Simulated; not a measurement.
# BaCoSO: parallel and opposed starts, part 2 of 2

Does BaCoSO prefer parallel or opposed moments?

Plane-wave spin-polarised DFT; first run at PBE with U = 3.5 eV on Co d; each input names its own settings.

So far, largest site moment (μB): step 2 (order 1, typed as ferro ++) 2.38; step 4 (start 3: antiferro q=(0,1/2,0) +−−+) 2.36; step 5 (start 4: antiferro q=(0,1/2,0) +−+−) 2.31; step 6 (order 5, typed as antiferro q=(0,0,1/2) +−+−) 2.35; step 7 (start 6: antiferro q=(0,1/2,1/2) +−+−) 2.33.

In doubt: couplings from runs with rigid moments are approximate, which bears on exchange couplings and what follows from them.

### 8. Run 7 (antiferro +−)

The same order again, its shells started from the orbital state of the lowest run.

The input, input.yaml:

```yaml
crystal:
  lattice:
    - [2.01771, -6.456897, 0.0]
    - [2.01771, 6.456897, 0.0]
    - [0.0, 0.0, 6.179544]
  atoms:
    - { symbol: Ba, position: [0.613622, 0.386378, 0.25] }
    - { symbol: Ba, position: [0.386378, 0.613622, 0.75] }
    - { symbol: Co, position: [0.905639, 0.094361, 0.25], spin: 3.0 }
    - { symbol: Co, position: [0.094361, 0.905639, 0.75], spin: -3.0 }
    - { symbol: S, position: [0.309567, 0.690433, 0.25] }
    - { symbol: S, position: [0.690433, 0.309567, 0.75] }
    - { symbol: O, position: [0.0, 0.0, 0.5] }
    - { symbol: O, position: [0.0, 0.0, 0.0] }
magnetization:
  spin_polarized: true
kpoints:
  mp_grid: { grid: [6, 6, 4] }
hamiltonian:
  xc: pbe
  hubbard:
    occupation_matrices:
      a2_more:
        matrix:
          - [0.992, 0.0, 0.0, 0.0032, 0.0]
          - [0.0, 0.9943, 0.0, 0.0, 0.0]
          - [0.0, 0.0, 0.9854, 0.0, 0.0]
          - [0.0032, 0.0, 0.0, 0.9878, 0.0]
          - [0.0, 0.0, 0.0, 0.0, 0.9901]
      a2_less:
        matrix:
          - [0.2973, 0.0, 0.0, 0.3167, -0.0006]
          - [0.0, 0.9907, -0.0002, 0.0, 0.0]
          - [0.0, -0.0002, 0.1601, 0.0, 0.0]
          - [0.3167, 0.0, 0.0, 0.8391, -0.0003]
          - [-0.0006, 0.0, 0.0, -0.0003, 0.1454]
      a3_more:
        matrix:
          - [0.992, 0.0, 0.0, 0.0032, 0.0]
          - [0.0, 0.9943, 0.0, 0.0, 0.0]
          - [0.0, 0.0, 0.9854, 0.0, 0.0]
          - [0.0032, 0.0, 0.0, 0.9878, 0.0]
          - [0.0, 0.0, 0.0, 0.0, 0.9901]
      a3_less:
        matrix:
          - [0.2973, 0.0, 0.0, 0.3167, -0.0006]
          - [0.0, 0.9907, -0.0002, 0.0, 0.0]
          - [0.0, -0.0002, 0.1601, 0.0, 0.0]
          - [0.3167, 0.0, 0.0, 0.8391, -0.0003]
          - [-0.0006, 0.0, 0.0, -0.0003, 0.1454]
    sites:
      - { site: 2, l: d, u_eff: 3.5, starting_ns: [{ spin: up, occupation_matrix: a2_more }, { spin: down, occupation_matrix: a2_less }] }
      - { site: 3, l: d, u_eff: 3.5, starting_ns: [{ spin: up, occupation_matrix: a3_less }, { spin: down, occupation_matrix: a3_more }] }
scf:
  occupations: { method: fermi_dirac, width: 0.05 }
  lower_state_search: "off"
checkpoint:
  write: ground.run
  compress: false
  write_wavefunctions: false
  write_every: 100000
```

On the command line:

```bash
$ dft run input.yaml --threads 4 --pin off --max-ram 8192MiB --backend cpu --events-out ev --progress --plain --runs-dir out
```

The job ended after 40 s (4 threads of Arm Neoverse V2, shared host; peak memory 1.1 GiB; 2.7 min of CPU time).

The run ends antiferromagnetic, with moments up to 2.33 μB, 18.8 meV an atom below the first run in free energy.

It ends on the same state as the earlier run of this order.

### 9. Start 8: antiferro q=(0,1/2,0) +−−+

An open shell under U can end in several orbital states, so this order is run again from the occupation matrices of the lowest run so far.

The input, input.yaml:

```yaml
crystal:
  lattice:
    - [2.01771, -6.456897, 0.0]
    - [4.03542, 12.913794, 0.0]
    - [0.0, 0.0, 6.179544]
  atoms:
    - { symbol: Ba, position: [0.613622, 0.193189, 0.25] }
    - { symbol: Ba, position: [0.613622, 0.693189, 0.25] }
    - { symbol: Ba, position: [0.386378, 0.306811, 0.75] }
    - { symbol: Ba, position: [0.386378, 0.806811, 0.75] }
    - { symbol: Co, position: [0.905639, 0.0471805, 0.25], spin: 3.0 }
    - { symbol: Co, position: [0.905639, 0.5471805, 0.25], spin: -3.0 }
    - { symbol: Co, position: [0.094361, 0.4528195, 0.75], spin: -3.0 }
    - { symbol: Co, position: [0.094361, 0.9528195, 0.75], spin: 3.0 }
    - { symbol: S, position: [0.309567, 0.3452165, 0.25] }
    - { symbol: S, position: [0.309567, 0.8452165, 0.25] }
    - { symbol: S, position: [0.690433, 0.1547835, 0.75] }
    - { symbol: S, position: [0.690433, 0.6547835, 0.75] }
    - { symbol: O, position: [0.0, 0.0, 0.5] }
    - { symbol: O, position: [0.0, 0.5, 0.5] }
    - { symbol: O, position: [0.0, 0.0, 0.0] }
    - { symbol: O, position: [0.0, 0.5, 0.0] }
magnetization:
  spin_polarized: true
kpoints:
  mp_grid: { grid: [6, 3, 4] }
hamiltonian:
  xc: pbe
  hubbard:
    occupation_matrices:
      a2_more:
        matrix:
          - [0.992, 0.0, 0.0, 0.0032, 0.0]
          - [0.0, 0.9943, 0.0, 0.0, 0.0]
          - [0.0, 0.0, 0.9854, 0.0, 0.0]
          - [0.0032, 0.0, 0.0, 0.9878, 0.0]
          - [0.0, 0.0, 0.0, 0.0, 0.9901]
      a2_less:
        matrix:
          - [0.2973, 0.0, 0.0, 0.3167, -0.0006]
          - [0.0, 0.9907, -0.0002, 0.0, 0.0]
          - [0.0, -0.0002, 0.1601, 0.0, 0.0]
          - [0.3167, 0.0, 0.0, 0.8391, -0.0003]
          - [-0.0006, 0.0, 0.0, -0.0003, 0.1454]
      a3_more:
        matrix:
          - [0.992, 0.0, 0.0, 0.0032, 0.0]
          - [0.0, 0.9943, 0.0, 0.0, 0.0]
          - [0.0, 0.0, 0.9854, 0.0, 0.0]
          - [0.0032, 0.0, 0.0, 0.9878, 0.0]
          - [0.0, 0.0, 0.0, 0.0, 0.9901]
      a3_less:
        matrix:
          - [0.2973, 0.0, 0.0, 0.3167, -0.0006]
          - [0.0, 0.9907, -0.0002, 0.0, 0.0]
          - [0.0, -0.0002, 0.1601, 0.0, 0.0]
          - [0.3167, 0.0, 0.0, 0.8391, -0.0003]
          - [-0.0006, 0.0, 0.0, -0.0003, 0.1454]
    sites:
      - { site: 4, l: d, u_eff: 3.5, starting_ns: [{ spin: up, occupation_matrix: a2_more }, { spin: down, occupation_matrix: a2_less }] }
      - { site: 5, l: d, u_eff: 3.5, starting_ns: [{ spin: up, occupation_matrix: a2_less }, { spin: down, occupation_matrix: a2_more }] }
      - { site: 6, l: d, u_eff: 3.5, starting_ns: [{ spin: up, occupation_matrix: a3_less }, { spin: down, occupation_matrix: a3_more }] }
      - { site: 7, l: d, u_eff: 3.5, starting_ns: [{ spin: up, occupation_matrix: a3_more }, { spin: down, occupation_matrix: a3_less }] }
scf:
  occupations: { method: fermi_dirac, width: 0.05 }
  lower_state_search: "off"
checkpoint:
  write: ground.run
  compress: false
  write_wavefunctions: false
  write_every: 100000
```

Wall time 31 s (4 threads); peak memory 2.2 GiB.

The run ends antiferromagnetic, with moments up to 2.36 μB, 6.01 meV an atom below the first run in free energy.

It ends on the same state as the earlier run of this order.

### 10. Start 9: ferro ++

The same order again, its shells started from the orbital state of the lowest run.

The input, input.yaml:

```yaml
crystal:
  lattice:
    - [2.01771, -6.456897, 0.0]
    - [2.01771, 6.456897, 0.0]
    - [0.0, 0.0, 6.179544]
  atoms:
    - { symbol: Ba, position: [0.613622, 0.386378, 0.25] }
    - { symbol: Ba, position: [0.386378, 0.613622, 0.75] }
    - { symbol: Co, position: [0.905639, 0.094361, 0.25], spin: 3.0 }
    - { symbol: Co, position: [0.094361, 0.905639, 0.75], spin: 3.0 }
    - { symbol: S, position: [0.309567, 0.690433, 0.25] }
    - { symbol: S, position: [0.690433, 0.309567, 0.75] }
    - { symbol: O, position: [0.0, 0.0, 0.5] }
    - { symbol: O, position: [0.0, 0.0, 0.0] }
magnetization:
  spin_polarized: true
kpoints:
  mp_grid: { grid: [6, 6, 4] }
hamiltonian:
  xc: pbe
  hubbard:
    occupation_matrices:
      a2_more:
        matrix:
          - [0.992, 0.0, 0.0, 0.0032, 0.0]
          - [0.0, 0.9943, 0.0, 0.0, 0.0]
          - [0.0, 0.0, 0.9854, 0.0, 0.0]
          - [0.0032, 0.0, 0.0, 0.9878, 0.0]
          - [0.0, 0.0, 0.0, 0.0, 0.9901]
      a2_less:
        matrix:
          - [0.2973, 0.0, 0.0, 0.3167, -0.0006]
          - [0.0, 0.9907, -0.0002, 0.0, 0.0]
          - [0.0, -0.0002, 0.1601, 0.0, 0.0]
          - [0.3167, 0.0, 0.0, 0.8391, -0.0003]
          - [-0.0006, 0.0, 0.0, -0.0003, 0.1454]
      a3_more:
        matrix:
          - [0.992, 0.0, 0.0, 0.0032, 0.0]
          - [0.0, 0.9943, 0.0, 0.0, 0.0]
          - [0.0, 0.0, 0.9854, 0.0, 0.0]
          - [0.0032, 0.0, 0.0, 0.9878, 0.0]
          - [0.0, 0.0, 0.0, 0.0, 0.9901]
      a3_less:
        matrix:
          - [0.2973, 0.0, 0.0, 0.3167, -0.0006]
          - [0.0, 0.9907, -0.0002, 0.0, 0.0]
          - [0.0, -0.0002, 0.1601, 0.0, 0.0]
          - [0.3167, 0.0, 0.0, 0.8391, -0.0003]
          - [-0.0006, 0.0, 0.0, -0.0003, 0.1454]
    sites:
      - { site: 2, l: d, u_eff: 3.5, starting_ns: [{ spin: up, occupation_matrix: a2_more }, { spin: down, occupation_matrix: a2_less }] }
      - { site: 3, l: d, u_eff: 3.5, starting_ns: [{ spin: up, occupation_matrix: a3_more }, { spin: down, occupation_matrix: a3_less }] }
scf:
  occupations: { method: fermi_dirac, width: 0.05 }
  lower_state_search: "off"
checkpoint:
  write: ground.run
  compress: false
  write_wavefunctions: false
  write_every: 100000
```

Elapsed: 23 s, on 4 threads; peak memory 1.2 GiB.

The run ends ferromagnetic, with moments up to 2.38 μB.

It ends on the same state as the earlier run of this order.

### 11. The states side by side

Lowest of the starts tried; no proof of the ground state. Ranking, by row:

| typed order | final state | order kept | energy over the lowest (meV an atom) | energy (meV a magnetic atom) | largest moment (μB) | net moment (μB a cell) | atoms |
| --- | --- | --- | --- | --- | --- | --- | --- |
| antiferro q=(0,1/2,0) +-+- | antiferromagnetic | yes | 0 | 0 | 2.308 | 0 | 16 |
| antiferro +- | antiferromagnetic | yes | 3.875 | 15.5 | 2.325 | 0 | 8 |
| antiferro q=(0,1/2,1/2) +-+- | antiferromagnetic | yes | 8.004 | 32.02 | 2.332 | 0 | 16 |
| antiferro q=(0,0,1/2) +-+- | antiferromagnetic | yes | 12.8 | 51.2 | 2.352 | 0 | 16 |
| antiferro q=(0,1/2,0) +--+ | antiferromagnetic | yes | 16.69 | 66.75 | 2.358 | 0 | 16 |
| ferro ++ | ferromagnetic | yes | 22.7 | 90.8 | 2.382 | 6 | 8 |

### 12. Against a Heisenberg model

Couplings from a run on the lowest state (rigid moments), the nearest shells, then any above a tenth of the largest J:

| pair | distance (Å) | mean J (meV) | range within the shell (meV) |
| --- | --- | --- | --- |
| Co–Co | 3.94 | -17.8 | 0 |
| Co–Co | 4.04 | -4.46 | 0 |
| Co–Co | 5.46 | -0.221 | 0.0064 |
| Co–Co | 5.64 | 0.00715 | 0.0057 |
| Co–Co | 6.18 | 0.0947 | 0 |
| Co–Co | 6.76 | -0.0288 | 0.0087 |
| Co–Co | 7.38 | -0.00259 | 0 |
| Co–Co | 7.90 | -0.197 | 0 |

With E = −Σ J e·e over ordered pairs, summed pair by pair out to 11.78 Å, the orders cost (meV a magnetic atom):

| typed order | self-consistent | from the couplings |
| --- | --- | --- |
| antiferro q=(0,1/2,0) +-+- | 0.0 | 0.0 |
| antiferro +- | 15.5 | 16.3 |
| antiferro q=(0,1/2,1/2) +-+- | 32.0 | 36.1 |
| antiferro q=(0,0,1/2) +-+- | 51.2 | 54.0 |
| antiferro q=(0,1/2,0) +--+ | 66.8 | 71.4 |
| ferro ++ | 90.8 | 91.0 |

### 13. Results

```
lowest state found                : antiferromagnetic (typed antiferro q=(0,1/2,0) +−+−)
largest site moment in that state : 2.31 μB
net moment a cell in that state   : 0 μB
next state                        : antiferromagnetic, 15.5 meV a magnetic atom higher
```

What this shows: Of the runs that finished, the antiferromagnetic state from the start «antiferro q=(0,1/2,0) +−+−» lies lowest, with moments up to 2.31 μB, 16 meV a magnetic atom below the next, another antiferromagnetic state. The moments on Co change by no more than 4 % between the orders, so they keep their size. A coupling run on the lowest state with moments reads a negative rotation (-0.046 meV a cell at q = (0.25, -0.50, 0.00) of its cell, a point of a coarse mesh), so another order, collinear or not, may lie lower; for orders in the ranking the self-consistent energies outweigh this reading. The couplings rank the orders as the self-consistent runs do; the largest miss is 4.68 meV, on an order at 66.8 meV.

What this leaves open: The k meshes of the cells are not all equivalent, which blurs small differences. Only 6 distinct end states were reached, which is no proof of the ground state: further patterns and wavevectors are not in the ranking. Computed site moments are spin alone, inside a sphere; measured ones hold the orbital part as well. The cell is a computed entry of a database, at its computed volume; whether it is the phase that this substance takes at low temperature was not checked, so the results belong to this structure alone. The program's own search for lower states was off in the run that this rests on.

Comparison with the measured values:

```
        quantity  measured  PBE with U = 3.5 eV on Co d
moment (Co) (μB)      2.75               2.31 (-16.1 %)
```

Measured values from arxiv:1911.03076 (2019).

Verdict: The moment is off by -16.1 %. No cell relaxation is part of this session.

[Logs and program files are shortened in this print: banners, set-up blocks, solver, clock and traceback lines can be left out without a mark of their own.]

[Logs are printed without paths, hosts, clocks, repeated set-up lines and the standing remarks that a program may print on its own settings, such as how far it seeks lower states.]

[Hosts, paths, dates, database ids (printed as entryN), source tags and the programs' standing remarks are cut or masked in the printed files.]

[Where a cell is said to come from a database of computed structures, the database is the Materials Project.]
